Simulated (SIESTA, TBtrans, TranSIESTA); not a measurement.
# 1,7-heptanediamine between two Au chains: electron transport, part 5 of 6

The experiment to be met: break-junction conductances of alkanediamines with 2 to 8 carbon atoms on gold decay with β = 0.91 ± 0.03 per methylene group (Single-molecule circuits with well-defined molecular conductance (2006), arXiv cond-mat/0603281). Aim: the current through 1,7-heptanediamine between two Au chains as the bias grows, with the potential solved under bias. The current runs along the third cell vector; the first and last atoms are layers of the leads.

SIESTA 5.4.2, TranSIESTA 5.4.2 and TBtrans 5.4.2; PBE, numerical atomic orbitals (DZP), PseudoDojo norm-conserving files converted to PSML; Green functions with half-infinite leads (the session's first sound run).

So far, transmission at the Fermi level: step 4 (T(E) at 0 V) 7.5e-5; step 8 (bias 0.4 V) 7.0e-5; step 10 (bias 0.6 V) 7.2e-5; step 11 (bias 0.8 V) 7.1e-5; step 12 (bias 1 V) 6.9e-5.

**15. Transmission and current under bias, case bias reversed, bias -0.2 V**

This step: PBE, numerical atomic orbitals (DZP), PseudoDojo norm-conserving files converted to PSML; open system by non-equilibrium Green functions (TBtrans 5.4.2).

TBT.fdf

```
TS.Voltage -0.2 eV
%block TBT.k
  1 0 0 0.0
  0 1 0 0.0
  0 0 1 0.0
%endblock TBT.k
%block TBT.Contour.line
  from -2.0125 eV to 2.0125 eV
  delta 0.025 eV
  method mid-rule
%endblock TBT.Contour.line
TBT.T.Bulk true
TBT.DOS.Gf true
TBT.T.Eig 3
TBT.Elecs.Eta 0.0001 eV
TBT.DOS.A true
TBT.Current.Orb true
%include DEV.fdf
```

Started as:

```sh
OMP_NUM_THREADS=1 mpirun -n 4 tbtrans TBT.fdf > reverse.tbt-0.2.out
```

The program printed:

```text
[set-up: chosen lines alone; mixer, timer, moment and ruler lines and repeats of a warning are left out throughout]
                           *  WELCOME TO TBtrans  *
reinit: Reading from file TBT.fdf
reinit: System Label: DEV
tbt: Number of transport k-points = 1
tbt: Electronic temperature (reference)             =  300.0000 K
tbt: Voltage                                        =   -0.2000 Volts
tbt:           >> Electrodes <<
tbt: >> Left
tbt:   Chemical shift                               =   -0.100000 eV
tbt:   Electronic temperature                       =  300.000000 K
[...]
tbt:   Electronic temperature                       =  300.000000 K
tbt:   Electrode self-energy imaginary Eta          =  0.1000E-03 eV
ts:              >> TBtrans contour <<
 Left principal cell is perfect!
 Right principal cell is perfect!
Region (31): [A]-device
  [ 4 -- 34 ]
  [ 1 -- 3 ]
  [ 4 -- 5 ]
  [ 35 -- 37 ]
  [ 33 -- 34 ]
Region (5): [TRI] device region
tbt: [memory] sum of electrode and sparse: 2.434 MB
tbt: Estimated file size of DEV.TBT.nc: 25.601 MB
[...]
Currents (ensure entire Fermi function window):
Left -> Right, V [V] / I [A]: -.200000     V / -.542650E-09 A
Left -> Right, V [V] / P [W]: -.200000     V / -.515480E-10 W
```

Run time: 3.3 s. Hardware: 4 MPI ranks of Arm Neoverse N1, shared host; peak memory 0.26 GiB.

One spin; bias -0.2 V. Table of transmission by energy, zero at the mean Fermi level:

| energy (eV) | transmission |
| --- | --- |
| -2.000 | 0.00829 |
| -1.925 | 0.0103 |
| -1.900 | 0.0100 |
| -1.800 | 0.00603 |
| -1.700 | 0.00301 |
| -1.600 | 0.00168 |
| -1.500 | 0.00107 |
| -1.400 | 7.5e-4 |
| -1.300 | 5.6e-4 |
| -1.200 | 4.4e-4 |
| -1.100 | 3.4e-4 |
| -1.000 | 2.9e-4 |
| -0.900 | 2.4e-4 |
| -0.800 | 2.0e-4 |
| -0.700 | 1.8e-4 |
| -0.600 | 1.6e-4 |
| -0.500 | 1.4e-4 |
| -0.400 | 1.3e-4 |
| -0.300 | 1.1e-4 |
| -0.200 | 8.7e-5 |
| -0.100 | 8.2e-5 |
| 0.000 | 6.7e-5 |
| 0.100 | 6.5e-5 |
| 0.200 | 5.6e-5 |
| 0.300 | 4.8e-5 |
| 0.400 | 4.2e-5 |
| 0.500 | 3.7e-5 |
| 0.600 | 3.2e-5 |
| 0.700 | 2.8e-5 |
| 0.800 | 2.5e-5 |
| 0.900 | 2.2e-5 |
| 1.000 | 2.0e-5 |
| 1.100 | 1.8e-5 |
| 1.200 | 1.6e-5 |
| 1.300 | 1.5e-5 |
| 1.400 | 1.3e-5 |
| 1.500 | 1.2e-5 |
| 1.600 | 1.1e-5 |
| 1.700 | 1.0e-5 |
| 1.800 | 9.6e-6 |
| 1.900 | 8.9e-6 |
| 2.000 | 8.2e-6 |

The current is -1.09 nA for both spins, so I/V is 7.0e-5 G0. TBtrans prints one spin, half of that. By hand: Landauer's sum over the window from -0.1 to 0.1 eV: T at five even points is 8.2e-5, 6.9e-5, 6.7e-5, 7.2e-5, 6.5e-5, Simpson's rule gives a mean of 7.0e-5, and I ≈ 77.48 µS × 7.0e-5 × -0.2 V = -1.09 nA, with sharp Fermi edges.

**16. Transmission and current under bias, case bias reversed, bias -0.4 V**

The self-consistent run for this step, of the same form as before, is left out; it ended after 8 cycles with 0.20 electron out of balance.

Changes to TBT.fdf since step 15:

```diff
@@ -1,2 +1,2 @@
-TS.Voltage -0.2 eV
+TS.Voltage -0.4 eV
 %block TBT.k
```

Started as:

```sh
OMP_NUM_THREADS=1 mpirun -n 4 tbtrans TBT.fdf > reverse.tbt-0.4.out
```

The program printed:

```text
[set-up: chosen lines alone; mixer, timer, moment and ruler lines and repeats of a warning are left out throughout]
                           *  WELCOME TO TBtrans  *
reinit: Reading from file TBT.fdf
reinit: System Label: DEV
tbt: Number of transport k-points = 1
tbt: Electronic temperature (reference)             =  300.0000 K
tbt: Voltage                                        =   -0.4000 Volts
tbt:           >> Electrodes <<
tbt: >> Left
tbt:   Chemical shift                               =   -0.200000 eV
tbt:   Electronic temperature                       =  300.000000 K
[...]
tbt:   Electronic temperature                       =  300.000000 K
tbt:   Electrode self-energy imaginary Eta          =  0.1000E-03 eV
ts:              >> TBtrans contour <<
 Left principal cell is perfect!
 Right principal cell is perfect!
Region (31): [A]-device
  [ 4 -- 34 ]
  [ 1 -- 3 ]
  [ 4 -- 5 ]
  [ 35 -- 37 ]
  [ 33 -- 34 ]
Region (5): [TRI] device region
tbt: [memory] sum of electrode and sparse: 2.434 MB
tbt: Estimated file size of DEV.TBT.nc: 25.601 MB
[...]
Currents (ensure entire Fermi function window):
Left -> Right, V [V] / I [A]: -.400000     V / -.111800E-08 A
Left -> Right, V [V] / P [W]: -.400000     V / -.197218E-09 W
```

It took 3.3 s on 4 MPI ranks; peak memory 0.26 GiB.

One spin; bias -0.4 V. Table of transmission by energy, zero at the mean Fermi level:

| energy (eV) | transmission |
| --- | --- |
| -2.000 | 0.00372 |
| -1.825 | 0.00560 |
| -1.800 | 0.00541 |
| -1.600 | 0.00189 |
| -1.400 | 7.9e-4 |
| -1.200 | 4.3e-4 |
| -1.000 | 3.0e-4 |
| -0.800 | 2.1e-4 |
| -0.600 | 1.6e-4 |
| -0.400 | 1.2e-4 |
| -0.200 | 9.8e-5 |
| 0.000 | 7.0e-5 |
| 0.200 | 5.6e-5 |
| 0.400 | 4.2e-5 |
| 0.600 | 3.2e-5 |
| 0.800 | 2.5e-5 |
| 1.000 | 2.0e-5 |
| 1.200 | 1.6e-5 |
| 1.400 | 1.3e-5 |
| 1.600 | 1.1e-5 |
| 1.800 | 9.6e-6 |
| 2.000 | 8.2e-6 |

The current is -2.24 nA for both spins, so I/V is 7.2e-5 G0. TBtrans prints one spin, half of that. By hand: Landauer's sum over the window from -0.2 to 0.2 eV: T at five even points is 9.8e-5, 8.4e-5, 7.0e-5, 5.8e-5, 5.6e-5, Simpson's rule gives a mean of 7.2e-5, and I ≈ 77.48 µS × 7.2e-5 × -0.4 V = -2.22 nA, with sharp Fermi edges.

**17. Self-consistent junction under bias, case bias reversed, bias -0.6 V**

This step: PBE, numerical atomic orbitals (DZP), PseudoDojo norm-conserving files converted to PSML; open system by non-equilibrium Green functions (TranSIESTA 5.4.2).

The bias moves on to -0.6 V from the last converged density.

DEV.fdf

```
SystemLabel DEV
NumberOfAtoms 37
NumberOfSpecies 4
%block ChemicalSpeciesLabel
  1 79 Au
  2 1 H
  3 7 N
  4 6 C
%endblock ChemicalSpeciesLabel
LatticeConstant 1.0 Ang
%block LatticeVectors
  10.609207 0.000000 0.000000
  0.000000 10.901549 0.000000
  0.000000 0.000000 36.694415
%endblock LatticeVectors
AtomicCoordinatesFormat Ang
%block AtomicCoordinatesAndAtomicSpecies
  5.304603 5.450774 1.300000 1
  5.304603 5.450774 3.900000 1
  5.304603 5.450774 6.500000 1
  5.304603 5.450774 9.100000 1
  5.304603 5.450774 11.700000 1
  6.297013 4.248689 12.539692 2
  4.991410 3.711702 13.356658 2
  5.729062 4.414882 13.369390 3
  7.012154 3.250004 14.544499 2
  7.357228 4.985526 14.547891 2
  6.551450 4.243836 14.561093 4
  5.702728 4.412083 15.820213 4
  5.234779 5.404705 15.822530 2
  4.891596 3.672938 15.824030 2
  7.359207 4.984150 17.084077 2
  6.549040 4.244782 17.084078 4
  7.016552 3.252577 17.084200 2
  4.892454 3.673131 18.347207 2
  5.702703 4.412372 18.347208 4
  5.235272 5.404585 18.347208 2
  7.016552 3.252575 19.610214 2
  6.549038 4.244781 19.610337 4
  7.359205 4.984149 19.610341 2
  4.891596 3.672930 20.870384 2
  5.234773 5.404698 20.871885 2
  5.702725 4.412078 20.874202 4
  6.551446 4.243832 22.133323 4
  7.357225 4.985522 22.146523 2
  7.012150 3.250000 22.149919 2
  5.729059 4.414881 23.325025 3
  4.991403 3.711704 23.337756 2
  6.297008 4.248685 24.154724 2
  5.304603 5.450774 24.994415 1
  5.304603 5.450774 27.594415 1
  5.304603 5.450774 30.194415 1
  5.304603 5.450774 32.794415 1
  5.304603 5.450774 35.394415 1
%endblock AtomicCoordinatesAndAtomicSpecies
XC.Functional GGA
XC.Authors PBE
PAO.BasisSize DZP
PAO.EnergyShift 0.01 Ry
PAO.SplitNorm 0.15
Mesh.Cutoff 300 Ry
ElectronicTemperature 300 K
Spin non-polarized
MaxSCFIterations 120
SCF.MustConverge true
SCF.DM.Tolerance 0.002
SCF.H.Tolerance 0.03 eV
TS.SCF.DM.Tolerance 0.0001
TS.SCF.H.Tolerance 3.675e-04 Ry
SCF.Mixer.Method Pulay
SCF.Mixer.Weight 0.1
SCF.Mixer.History 4
WriteMullikenPop 1
%block kgrid.MonkhorstPack
  1 0 0 0.0
  0 1 0 0.0
  0 0 5 0.0
%endblock kgrid.MonkhorstPack
%block TS.Elecs
  Left
  Right
%endblock TS.Elecs
%block TS.Elec.Left
  HS ELEC.TSHS
  DM-init bulk
  chemical-potential Left
  semi-inf-direction -A3
  electrode-position 1
  bulk true
  Eta 0.0001 eV
  Out-of-core true
  tbt.Out-of-core false
%endblock TS.Elec.Left
%block TS.Elec.Right
  HS ELEC.TSHS
  DM-init bulk
  chemical-potential Right
  semi-inf-direction +A3
  electrode-position end -1
  bulk true
  Eta 0.0001 eV
  Out-of-core true
  tbt.Out-of-core false
%endblock TS.Elec.Right
%block TS.ChemPots
  Left
  Right
%endblock TS.ChemPots
%block TS.ChemPot.Left
  mu V/2
  contour.eq
    begin
      C-Left
      T-Left
    end
%endblock TS.ChemPot.Left
%block TS.Contour.C-Left
  part circle
  from -130.0 eV + V/2 to -10 kT + V/2
  points 40
  method g-legendre
%endblock TS.Contour.C-Left
%block TS.Contour.T-Left
  part tail
  from prev to inf
  points 10
  method g-fermi
%endblock TS.Contour.T-Left
%block TS.ChemPot.Right
  mu -V/2
  contour.eq
    begin
      C-Right
      T-Right
    end
%endblock TS.ChemPot.Right
%block TS.Contour.C-Right
  part circle
  from -130.0 eV - V/2 to -10 kT - V/2
  points 40
  method g-legendre
%endblock TS.Contour.C-Right
%block TS.Contour.T-Right
  part tail
  from prev to inf
  points 10
  method g-fermi
%endblock TS.Contour.T-Right
TS.Elecs.Neglect.Principal true
TS.Contours.Eq.Pole 2.5 eV
%block TS.Contours.nEq
  neq
%endblock TS.Contours.nEq
%block TS.Contour.nEq.neq
  part line
  from -|V|/2 - 5 kT to |V|/2 + 5 kT
  delta 0.02 eV
  method mid-rule
%endblock TS.Contour.nEq.neq
SaveElectrostaticPotential true
DM.UseSaveDM true
SolutionMethod transiesta
TS.Voltage -0.6 eV
TS.SCF.dQ.Converge false
TS.Contours.nEq.Eta 0.005 eV
```

Started as:

```sh
OMP_NUM_THREADS=1 mpirun -n 4 siesta DEV.fdf > reverse.scf-0.6.out
```

The program printed:

```text
[...]
initatomlists: Number of atoms, orbitals, and projectors:     37   397   412
siesta: k-grid: Number of k-points = 3
ts: Voltage                                         =   -0.6000 Volts
Attempting to read DM, EDM from TSDE file... Succeeded...
InitMesh: MESH = 120 x 120 x 384 = 5529600
[...]
iscf     Eharris(eV)        E_KS(eV)     FreeEng(eV)     dDmax    Ef(eV) dHmax(eV)
[...]
ts-scf:    5   -49678.296255   -49678.288931   -49678.288931  0.000836 -5.095359  0.006228
ts-q:   131.418    56.557     0.415    56.557     0.414 -0.197E+00
[...]
ts-q:   131.418    56.557     0.415    56.557     0.414 -0.197E+00
ts-scf:    8   -49678.287390   -49678.287405   -49678.287405  0.000037 -5.095359  0.000517
[...]
SCF Convergence by DM+H criterion
max |DM_out - DM_in|         :     0.0000367471
max |H_out - H_in|      (eV) :     0.0005168420
     Q(TS) - Q(dev)          :    -0.1965132595
SCF cycle converged after 8 iterations
Total charge                  [Q]  :    245.80349
Excess charge                [dQ]  : -1.96513E-01
siesta:         Total =  -42285.763241
siesta:         Fermi =      -5.095359
dhscf: Vacuum level (max, mean) =    0.377849   -0.638629 eV
Job completed
```

Wall time 31 s (4 MPI ranks); peak memory 1.4 GiB.

Electrostatic, mean over the points within 1.5 Å of the atoms' projections. Table of potential energy less that at 0 V, bias -0.6 V by z:

z (Å), potential energy less that at 0 V, bias -0.6 V (eV) and a bar from the least value:
```
        0     -0.300 
        2     -0.290 #
        4     -0.280 #
        6     -0.274 #
        8     -0.272 #
       10     -0.268 ##
       12     -0.226 ####
       14     -0.162 #######
       16     -0.085 ###########
       18     -0.012 ##############
       20      0.061 ##################
       22      0.136 ######################
       24      0.208 #########################
       26      0.261 ############################
       28      0.272 #############################
       30      0.275 #############################
       32      0.279 #############################
       34      0.288 #############################
       36      0.298 ##############################
```

The open region is not held to a fixed charge; it ends 0.20 electron under neutrality, which is much: levels can be shifted.

**18. Transmission and current under bias, case bias reversed, bias -0.6 V**

This step: PBE, numerical atomic orbitals (DZP), PseudoDojo norm-conserving files converted to PSML; open system by non-equilibrium Green functions (TBtrans 5.4.2).

Changes to TBT.fdf since step 16:

```diff
@@ -1,2 +1,2 @@
-TS.Voltage -0.4 eV
+TS.Voltage -0.6 eV
 %block TBT.k
```

Started as:

```sh
OMP_NUM_THREADS=1 mpirun -n 4 tbtrans TBT.fdf > reverse.tbt-0.6.out
```

The program printed:

```text
[set-up: chosen lines alone; mixer, timer, moment and ruler lines and repeats of a warning are left out throughout]
                           *  WELCOME TO TBtrans  *
reinit: Reading from file TBT.fdf
reinit: System Label: DEV
tbt: Number of transport k-points = 1
tbt: Electronic temperature (reference)             =  300.0000 K
tbt: Voltage                                        =   -0.6000 Volts
tbt:           >> Electrodes <<
tbt: >> Left
tbt:   Chemical shift                               =   -0.300000 eV
tbt:   Electronic temperature                       =  300.000000 K
[...]
tbt:   Electronic temperature                       =  300.000000 K
tbt:   Electrode self-energy imaginary Eta          =  0.1000E-03 eV
ts:              >> TBtrans contour <<
 Left principal cell is perfect!
 Right principal cell is perfect!
Region (31): [A]-device
  [ 4 -- 34 ]
  [ 1 -- 3 ]
  [ 4 -- 5 ]
  [ 35 -- 37 ]
  [ 33 -- 34 ]
Region (5): [TRI] device region
tbt: [memory] sum of electrode and sparse: 2.434 MB
tbt: Estimated file size of DEV.TBT.nc: 25.601 MB
[...]
Currents (ensure entire Fermi function window):
Left -> Right, V [V] / I [A]: -.600000     V / -.169766E-08 A
Left -> Right, V [V] / P [W]: -.600000     V / -.431328E-09 W
```

Run time: 3.3 s. Hardware: 4 MPI ranks; peak memory 0.27 GiB.

One spin; bias -0.6 V. Transmission against energy, zero at the mean Fermi level:

| energy (eV) | transmission |
| --- | --- |
| -2.000 | 0.00238 |
| -1.800 | 0.00326 |
| -1.750 | 0.00370 |
| -1.600 | 0.00224 |
| -1.400 | 8.9e-4 |
| -1.200 | 4.6e-4 |
| -1.000 | 2.9e-4 |
| -0.800 | 2.2e-4 |
| -0.600 | 1.6e-4 |
| -0.400 | 1.1e-4 |
| -0.200 | 9.4e-5 |
| 0.000 | 7.2e-5 |
| 0.200 | 5.0e-5 |
| 0.400 | 4.2e-5 |
| 0.600 | 3.3e-5 |
| 0.800 | 2.5e-5 |
| 1.000 | 2.0e-5 |
| 1.200 | 1.6e-5 |
| 1.400 | 1.4e-5 |
| 1.600 | 1.1e-5 |
| 1.800 | 9.6e-6 |
| 2.000 | 8.2e-6 |

The current is -3.40 nA for both spins, so I/V is 7.3e-5 G0. TBtrans prints one spin, half of that. By hand: Landauer's sum over the window from -0.3 to 0.3 eV: T at five even points is 1.1e-4, 8.9e-5, 7.2e-5, 5.2e-5, 4.9e-5, Simpson's rule gives a mean of 7.2e-5, and I ≈ 77.48 µS × 7.2e-5 × -0.6 V = -3.34 nA, with sharp Fermi edges.

**19. Comparing the runs**

The series side by side:

| bias (V) | current (A, both spins) |
| --- | --- |
| -0.6 | -3.40e-9 |
| -0.4 | -2.24e-9 |
| -0.2 | -1.09e-9 |
| 0.2 | 1.09e-9 |
| 0.4 | 2.24e-9 |
| 0.6 | 3.39e-9 |
| 0.8 | 4.56e-9 |
| 1 | 5.75e-9 |

[end of part 5 of 6]

[Logs are printed without paths, hosts, clocks, repeated set-up lines and the standing remarks that a program may print on its own settings, such as how far it seeks lower states.]

[Hosts, paths, dates, database ids (printed as entryN), source tags and the programs' standing remarks are cut or masked in the printed files.]

[The hand estimate by Mott's formula is printed only where it lies within 25 % of the full integral.]
